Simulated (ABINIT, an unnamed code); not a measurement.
## A GW run on K2PdC2 (P-3m1) in ABINIT, with inputs changed

Aim: change inputs of a GW run on K2PdC2 (P-3m1) and see what moves.

Method: PBEsol and many-body steps on it, plane waves, in ABINIT 10.8.3.

In doubt: a PseudoDojo file used here is known to give poor structures and forces, which bears on pressures, cells, forces and phonons.

## (1) Set-up

The structure is trigonal, space group P-3m1 (No. 164). The conventional cell has a = 5.118 Å, b = 5.118 Å, c = 5.258 Å, α = 90.00°, β = 90.00°, γ = 120.00°. Nearest to K lie 6 C at 3.00 to 3.45 Å and 3 Pd at 3.30 Å. Nearest to Pd lie 4 C at 2.00 to 3.26 Å and 6 K at 3.30 Å. Nearest to C lie 1 C at 1.26 Å and 2 Pd at 2.00 to 3.26 Å and 6 K at 3.00 to 3.45 Å. Farther neighbours are not listed.

The cell and positions are those that the Materials Project relaxed with its own functionals (PBE, PBE+U or r2SCAN), kept fixed.

## (2) Screening, 3×3×2 mesh, 101 bands, screening to 114.3 eV

This step: ABINIT 10.8.3; RPA screening on PBEsol, plane waves, norm-conserving pseudopotentials.

The RPA dielectric matrix is built and inverted for each q.

run.abi

```
acell 3*1.0 Angstrom
rprim 
  5.118184061448 -0.000000000011 0.000000000000
  -2.559092030714 4.432477418464 0.000000000000
  0.000000000000 0.000000000000 5.258137180000
ntypat 3
znucl 19 46 6
natom 5
typat 1 1 2 3 3
xred 
  0.666666666667 0.333333333333 0.720198210000
  0.333333333333 0.666666666667 0.279801790000
  0.000000000000 0.000000000000 0.000000000000
  0.000000000000 0.000000000000 0.620196780000
  0.000000000000 0.000000000000 0.379803220000
pp_dirpath "pseudos"
pseudos "K.upf, Pd.upf, C.upf"
ecut 37
ngkpt 3 3 2
nshiftk 1
shiftk 0 0 0
kptopt 1
chksymbreak 0
istwfk *1
occopt 1
irdwfk 1
optdriver 3
nband 101
ecuteps 4.2
inclvkb 2
awtr 1
symchi 1
indata_prefix "in"
outdata_prefix "out"
tmpdata_prefix "tmp"
```

On the command line:

```
> OMP_NUM_THREADS=1 mpirun -n 4 abinit run.abi > log
```

Log:

```text
.Version 10.8.3 of ABINIT. v10.8.2 released Aug 2026.

 Symmetries : space group P-3 m 1 (#164); Bravais hP (primitive hexag.)
[... echo of the input left out ...]
== DATASET  1 ==================================================================
-   mpi_nproc: 4, omp_nthreads: 1 (-1 if OMP is not activated)

--- !DatasetInfo
iteration_state: {dtset: 1, }
dimensions: {natom: 5, nkpt: 6, mband: 101, nsppol: 1, nspinor: 1, nspden: 1, mpw: 8704, }
cutoff_energies: {ecut:  37.0, pawecutdg:  -1.0, }
electrons: {nelect:   4.40000000E+01, charge:   0.00000000E+00, occopt:   1.00000000E+00, tsmear:   1.00000000E-02, }

 SCREENING: Calculation of the susceptibility and dielectric matrices

 Based on a program developped by R.W. Godby, V. Olevano, G. Onida, and L. Reining.
 Incorporated in ABINIT by V. Olevano, G.-M. Rignanese, and M. Torrent.
.Using double precision arithmetic ; gwpc =  8

[... cell and pseudopotentials left out ...]
--------------------------------------------------------------------------------

 ==== K-mesh for the wavefunctions ====
 Number of points in the irreducible wedge :     6
[... list of points left out ...]
 Together with 12 symmetry operations and time-reversal symmetry
 yields    18 points in the full Brillouin Zone.

 ==== Q-mesh for the screening function ====
 Number of points in the irreducible wedge :     6
[... list of points left out ...]
 Together with 12 symmetry operations and time-reversal symmetry
 yields    18 points in the full Brillouin Zone.

 setmesh: FFT mesh size selected  =    32x   32x   40
          total number of points  =        40960

 vcoul_init : cutoff-mode = AUXILIARY_FUNCTION
 q-points for optical limit:   1
     1)      0.000010    0.000020    0.000030

- screening: taking advantage of time-reversal symmetry
- Maximum band index for partially occupied states nbvw = 22
- Remaining bands to be divided among processors   nbcw = 79
- Number of bands treated by each node ~19

 Number of electrons calculated from density =   44.0000; Expected =   44.0000
 average of density, n =  0.054659
 r_s =    1.6346
 omega_plasma =   22.5521 [eV]

 calculating chi0 at frequencies [eV] :
  1    0.000000E+00    0.000000E+00
  2    0.000000E+00    2.255207E+01

--------------------------------------------------------------------------------
  q-point number  1        q = ( 0.000000, 0.000000, 0.000000) [r.l.u.]
--------------------------------------------------------------------------------
[... chi0 elements left out ...]
 For q-point:  0.000010 0.000020 0.000030
  dielectric constant =  10.5170
  dielectric constant without local fields =  12.5502

  Average fulfillment of the sum rule on Im[epsilon] for q-point    1 :     47.80  [%]
[... wings left out ...]
  q-point number  2        q = ( 0.333333, 0.000000, 0.000000) [r.l.u.]
--------------------------------------------------------------------------------
[... chi0 elements left out ...]
  Average fulfillment of the sum rule on Im[epsilon] for q-point    2 :     56.00  [%]

 [... 4 further q-points ...]
```

Elapsed: 85 s, on 4 MPI ranks of Intel Xeon Platinum 8223CL at 3.00GHz (Skylake/Cascade Lake), shared host; peak memory 1.3 GiB.

Numbers from this step:

| Quantity | Value |
| --- | --- |
| ε∞ with local fields, on this mesh, along the program's q direction | 10.52 |
| the same without local fields | 12.55 |
| plasma frequency | 22.55 eV |
| plane waves in the screening matrix | 339 |

Local fields lower ε∞ by 16 %. On a Γ-centred mesh this coarse the value itself is usually too large, while a short band sum pulls it down.

## (3) Base

The self-energy is evaluated for the states that the input lists, and the levels follow from it, in one-shot runs by the linearised quasiparticle equation.

This step: G0W0 on PBEsol, plane waves, norm-conserving pseudopotentials.

run.abi, as its differences from that of step 2:

```diff
@@ -26,8 +26,19 @@
 irdwfk 1
-optdriver 3
+optdriver 4
 nband 101
+gwcalctyp 0
+ecutsigx 37
+symsigma 1
+nkptgw 3
+kptgw 
+  0.0000000000 0.0000000000 0.5000000000
+  0.3333333333 0.0000000000 0.5000000000
+  0.0000000000 0.0000000000 0.0000000000
+bdgw 
+  21 24
+  21 24
+  21 24
 ecuteps 4.2
-inclvkb 2
-awtr 1
-symchi 1
+irdscr 1
+ppmodel 1
 indata_prefix "in"
```

Log:

```text
.Version 10.8.3 of ABINIT. v10.8.2 released Aug 2026.

 Symmetries : space group P-3 m 1 (#164); Bravais hP (primitive hexag.)
[... echo of the input left out ...]
== DATASET  1 ==================================================================
-   mpi_nproc: 4, omp_nthreads: 1 (-1 if OMP is not activated)

--- !DatasetInfo
iteration_state: {dtset: 1, }
dimensions: {natom: 5, nkpt: 6, mband: 101, nsppol: 1, nspinor: 1, nspden: 1, mpw: 8704, }
cutoff_energies: {ecut:  37.0, pawecutdg:  -1.0, }
electrons: {nelect:   4.40000000E+01, charge:   0.00000000E+00, occopt:   1.00000000E+00, tsmear:   1.00000000E-02, }

 SIGMA: Calculation of the GW corrections

 Based on a program developped by R.W. Godby, V. Olevano, G. Onida, and L. Reining.
 Incorporated in ABINIT by V. Olevano, G.-M. Rignanese, and M. Torrent.
.Using double precision arithmetic ; gwpc =  8

[... cell and pseudopotentials left out ...]
--------------------------------------------------------------------------------

 ==== K-mesh for the wavefunctions ====
 Number of points in the irreducible wedge :     6
[... list of points left out ...]
 Together with 12 symmetry operations and time-reversal symmetry
 yields    18 points in the full Brillouin Zone.

 ==== Q-mesh for screening function ====
 Number of points in the irreducible wedge :     6
[... list of points left out ...]
 Together with 12 symmetry operations and time-reversal symmetry
 yields    18 points in the full Brillouin Zone.

 vcoul_init : cutoff-mode = AUXILIARY_FUNCTION
 q-points for optical limit:   1
     1)      0.000010    0.000020    0.000030
 setmesh: FFT mesh size selected  =    45x   45x   60
          total number of points  =       121500

 Number of electrons calculated from density =   44.0000; Expected =   44.0000
 average of density, n =  0.054659
 r_s =    1.6346
 omega_plasma =   22.5521 [eV]

 === KS Band Gaps ===
  >>>> For spin  1
   Minimum direct gap =   1.7136 [eV], located at k-point      :   0.3333  0.0000  0.5000
   Fundamental gap    =   1.6937 [eV], Top of valence bands at :   0.0000  0.0000  0.5000
                                       Bottom of conduction at :   0.3333  0.0000  0.5000
 SIGMA fundamental parameters:
 PLASMON POLE MODEL  1
 number of plane-waves for SigmaX                 8613
 number of plane-waves for SigmaC and W            339
 number of plane-waves for wavefunctions          8613
 number of bands                                   101
 number of independent spin polarizations            1
 number of spinorial components                      1
 number of k-points in IBZ                           6
 number of q-points in IBZ                           6
 number of symmetry operations                      12
 number of k-points in BZ                           18
 number of q-points in BZ                           18
 number of frequencies for dSigma/dE                 9
 frequency step for dSigma/dE [eV]                0.25
 number of omega for Sigma on real axis              0
 max omega for Sigma on real axis  [eV]           0.00
 zcut for avoiding poles [eV]                     0.10

 EPSILON^-1 parameters (SCR file):
 dimension of the eps^-1 matrix on file            339
 dimension of the eps^-1 matrix used               339
 number of plane-waves for wavefunctions          8613
 number of bands                                   101
 number of q-points in IBZ                           6
 number of frequencies                               2
 number of real frequencies                          1
 number of imag frequencies                          1

 matrix elements of self-energy operator (all in [eV])

 Perturbative Calculation

--- !SelfEnergy_ee
iteration_state: {dtset: 1, }
kpoint     : [   0.000,    0.000,    0.500, ]
spin       : 1
KS_gap     :    2.660
QP_gap     :    3.818
Delta_QP_KS:    1.158
data: !SigmaeeData |
     Band     E0 <VxcDFT>   SigX SigC(E0)      Z dSigC/dE  Sig(E)    E-E0       E
       21   3.223 -20.018 -24.052   4.027   0.754  -0.326 -20.024  -0.006   3.218
       22   3.223 -20.018 -24.052   4.027   0.754  -0.326 -20.024  -0.006   3.218
       23   5.883 -10.705  -6.226  -3.033   0.797  -0.254  -9.553   1.152   7.036
       24   5.883 -10.705  -6.226  -3.033   0.797  -0.254  -9.553   1.152   7.036

--- !SelfEnergy_ee
iteration_state: {dtset: 1, }
kpoint     : [   0.333,    0.000,    0.500, ]
spin       : 1
KS_gap     :    1.714
QP_gap     :    2.458
Delta_QP_KS:    0.745
data: !SigmaeeData |
     Band     E0 <VxcDFT>   SigX SigC(E0)      Z dSigC/dE  Sig(E)    E-E0       E
       21   3.181 -20.033 -24.124   4.066   0.755  -0.325 -20.052  -0.019   3.162
       22   3.204 -19.892 -23.909   4.000   0.755  -0.325 -19.905  -0.013   3.191
[...]
--- !SelfEnergy_ee
iteration_state: {dtset: 1, }
kpoint     : [   0.000,    0.000,    0.000, ]
spin       : 1
KS_gap     :    5.247
QP_gap     :    6.075
Delta_QP_KS:    0.828
data: !SigmaeeData |
     Band     E0 <VxcDFT>   SigX SigC(E0)      Z dSigC/dE  Sig(E)    E-E0       E
[...]
22   2.088 -21.547 -27.218   5.466   0.732  -0.366 -21.697  -0.150   1.938
       23   7.336 -10.962  -7.114  -3.008   0.807  -0.239 -10.284   0.677   8.013
       24   7.675  -7.427  -3.056  -3.513   0.822  -0.217  -6.722   0.705   8.380

== END DATASET(S) ==============================================================
================================================================================

 -outvars: echo values of variables after computation  --------
           etotal      0.0000000000E+00
            nband         101
             nkpt           6
          spgroup         164
 [... the other variables as echoed above ...]

 Calculation completed.
```

Elapsed: 31 s, on 4 MPI ranks; peak memory 1.1 GiB; 2 min of CPU time.

This step gave:

- G0W0 gap on the points computed: 2.431 eV
- starting gap on the mesh: 1.694 eV
- k of the valence top: 0, 0, 0.5
- k of the conduction bottom: 0.3333, 0, 0.5
- Z at the valence top: 0.754
- Z at the conduction bottom: 0.804
- least direct G0W0 gap on the computed points: 2.458 eV

The gap on the mesh goes from 1.69 eV to 2.43 eV, a correction of +0.74 eV.

## (4) Exchange cutoff

run.abi, as its differences from that of step 3:

```diff
@@ -29,3 +29,3 @@
 gwcalctyp 0
-ecutsigx 37
+ecutsigx 5.5
 symsigma 1
```

Log:

```text
.Version 10.8.3 of ABINIT. v10.8.2 released Aug 2026.

 Symmetries : space group P-3 m 1 (#164); Bravais hP (primitive hexag.)
[... echo of the input left out ...]
== DATASET  1 ==================================================================
-   mpi_nproc: 4, omp_nthreads: 1 (-1 if OMP is not activated)

--- !DatasetInfo
iteration_state: {dtset: 1, }
dimensions: {natom: 5, nkpt: 6, mband: 101, nsppol: 1, nspinor: 1, nspden: 1, mpw: 8704, }
cutoff_energies: {ecut:  37.0, pawecutdg:  -1.0, }
electrons: {nelect:   4.40000000E+01, charge:   0.00000000E+00, occopt:   1.00000000E+00, tsmear:   1.00000000E-02, }

 SIGMA: Calculation of the GW corrections

 Based on a program developped by R.W. Godby, V. Olevano, G. Onida, and L. Reining.
 Incorporated in ABINIT by V. Olevano, G.-M. Rignanese, and M. Torrent.
.Using double precision arithmetic ; gwpc =  8

[... cell and pseudopotentials left out ...]
--------------------------------------------------------------------------------

 ==== K-mesh for the wavefunctions ====
 Number of points in the irreducible wedge :     6
[... list of points left out ...]
 Together with 12 symmetry operations and time-reversal symmetry
 yields    18 points in the full Brillouin Zone.

 ==== Q-mesh for screening function ====
 Number of points in the irreducible wedge :     6
[... list of points left out ...]
 Together with 12 symmetry operations and time-reversal symmetry
 yields    18 points in the full Brillouin Zone.

 vcoul_init : cutoff-mode = AUXILIARY_FUNCTION
 q-points for optical limit:   1
     1)      0.000010    0.000020    0.000030
 setmesh: FFT mesh size selected  =    32x   32x   40
          total number of points  =        40960

 Number of electrons calculated from density =   44.0000; Expected =   44.0000
[...]
number of plane-waves for wavefunctions          8613
 number of bands                                   101
 number of q-points in IBZ                           6
 number of frequencies                               2
 number of real frequencies                          1
 number of imag frequencies                          1

 matrix elements of self-energy operator (all in [eV])

 Perturbative Calculation

--- !SelfEnergy_ee
iteration_state: {dtset: 1, }
kpoint     : [   0.000,    0.000,    0.500, ]
spin       : 1
KS_gap     :    2.660
QP_gap     :    2.173
Delta_QP_KS:   -0.486
data: !SigmaeeData |
     Band     E0 <VxcDFT>   SigX SigC(E0)      Z dSigC/dE  Sig(E)    E-E0       E
       21   3.223 -20.018 -21.602   4.027   0.754  -0.326 -18.176   1.842   5.065
       22   3.223 -20.018 -21.602   4.027   0.754  -0.326 -18.176   1.842   5.065
       23   5.883 -10.705  -5.971  -3.033   0.797  -0.254  -9.350   1.355   7.239
[...]
--- !SelfEnergy_ee
iteration_state: {dtset: 1, }
kpoint     : [   0.333,    0.000,    0.500, ]
spin       : 1
KS_gap     :    1.714
QP_gap     :    0.913
Delta_QP_KS:   -0.800
data: !SigmaeeData |
     Band     E0 <VxcDFT>   SigX SigC(E0)      Z dSigC/dE  Sig(E)    E-E0       E
[...]
--- !SelfEnergy_ee
iteration_state: {dtset: 1, }
kpoint     : [   0.000,    0.000,    0.000, ]
spin       : 1
KS_gap     :    5.247
QP_gap     :    4.495
Delta_QP_KS:   -0.752
data: !SigmaeeData |
     Band     E0 <VxcDFT>   SigX SigC(E0)      Z dSigC/dE  Sig(E)    E-E0       E
[...]
23   7.336 -10.962  -6.233  -3.008   0.807  -0.239  -9.573   1.389   8.724
       24   7.675  -7.427  -2.932  -3.513   0.822  -0.217  -6.620   0.807   8.482

== END DATASET(S) ==============================================================
================================================================================

 -outvars: echo values of variables after computation  --------
           etotal      0.0000000000E+00
            nband         101
             nkpt           6
          spgroup         164
 [... the other variables as echoed above ...]

 Calculation completed.
```

Run time: 21 s. Hardware: 4 MPI ranks; peak memory 1 GiB.

Numbers from this step:

```yaml
g0w0_gap_on_the_points_computed: 0.8640 eV
starting_gap_on_the_mesh: 1.694 eV
k_of_the_valence_top: 0, 0, 0.5
k_of_the_conduction_bottom: 0.3333, 0, 0.5
z_at_the_valence_top: 0.754
z_at_the_conduction_bottom: 0.804
least_direct_g0w0_gap_on_the_computed_points: 0.883 eV
```

[end of part 1 of 2]

[Paths, hosts, dates, memory and timing lines, banners, echoed tables and standing remarks are left out of the program output.]

[Logs are printed without paths, hosts, clocks, repeated set-up lines and the standing remarks that a program may print on its own settings, such as how far it seeks lower states.]

[Runs of the session that timed out or met a known fault of the program may be left out.]

[Hosts, paths, dates, database ids (printed as entryN), source tags and the programs' standing remarks are cut or masked in the printed files.]

[G0W0 gaps are taken among the corrected bands and points alone; a level outside them can change the order at an edge.]

[Where the unnamed code stands beside ABINIT at settings called matched, ABINIT's density can come from a denser mesh and the files from another edition; pairs whose starting gaps differed by over 0.03 eV were left out, so agreement reads better than it is.]
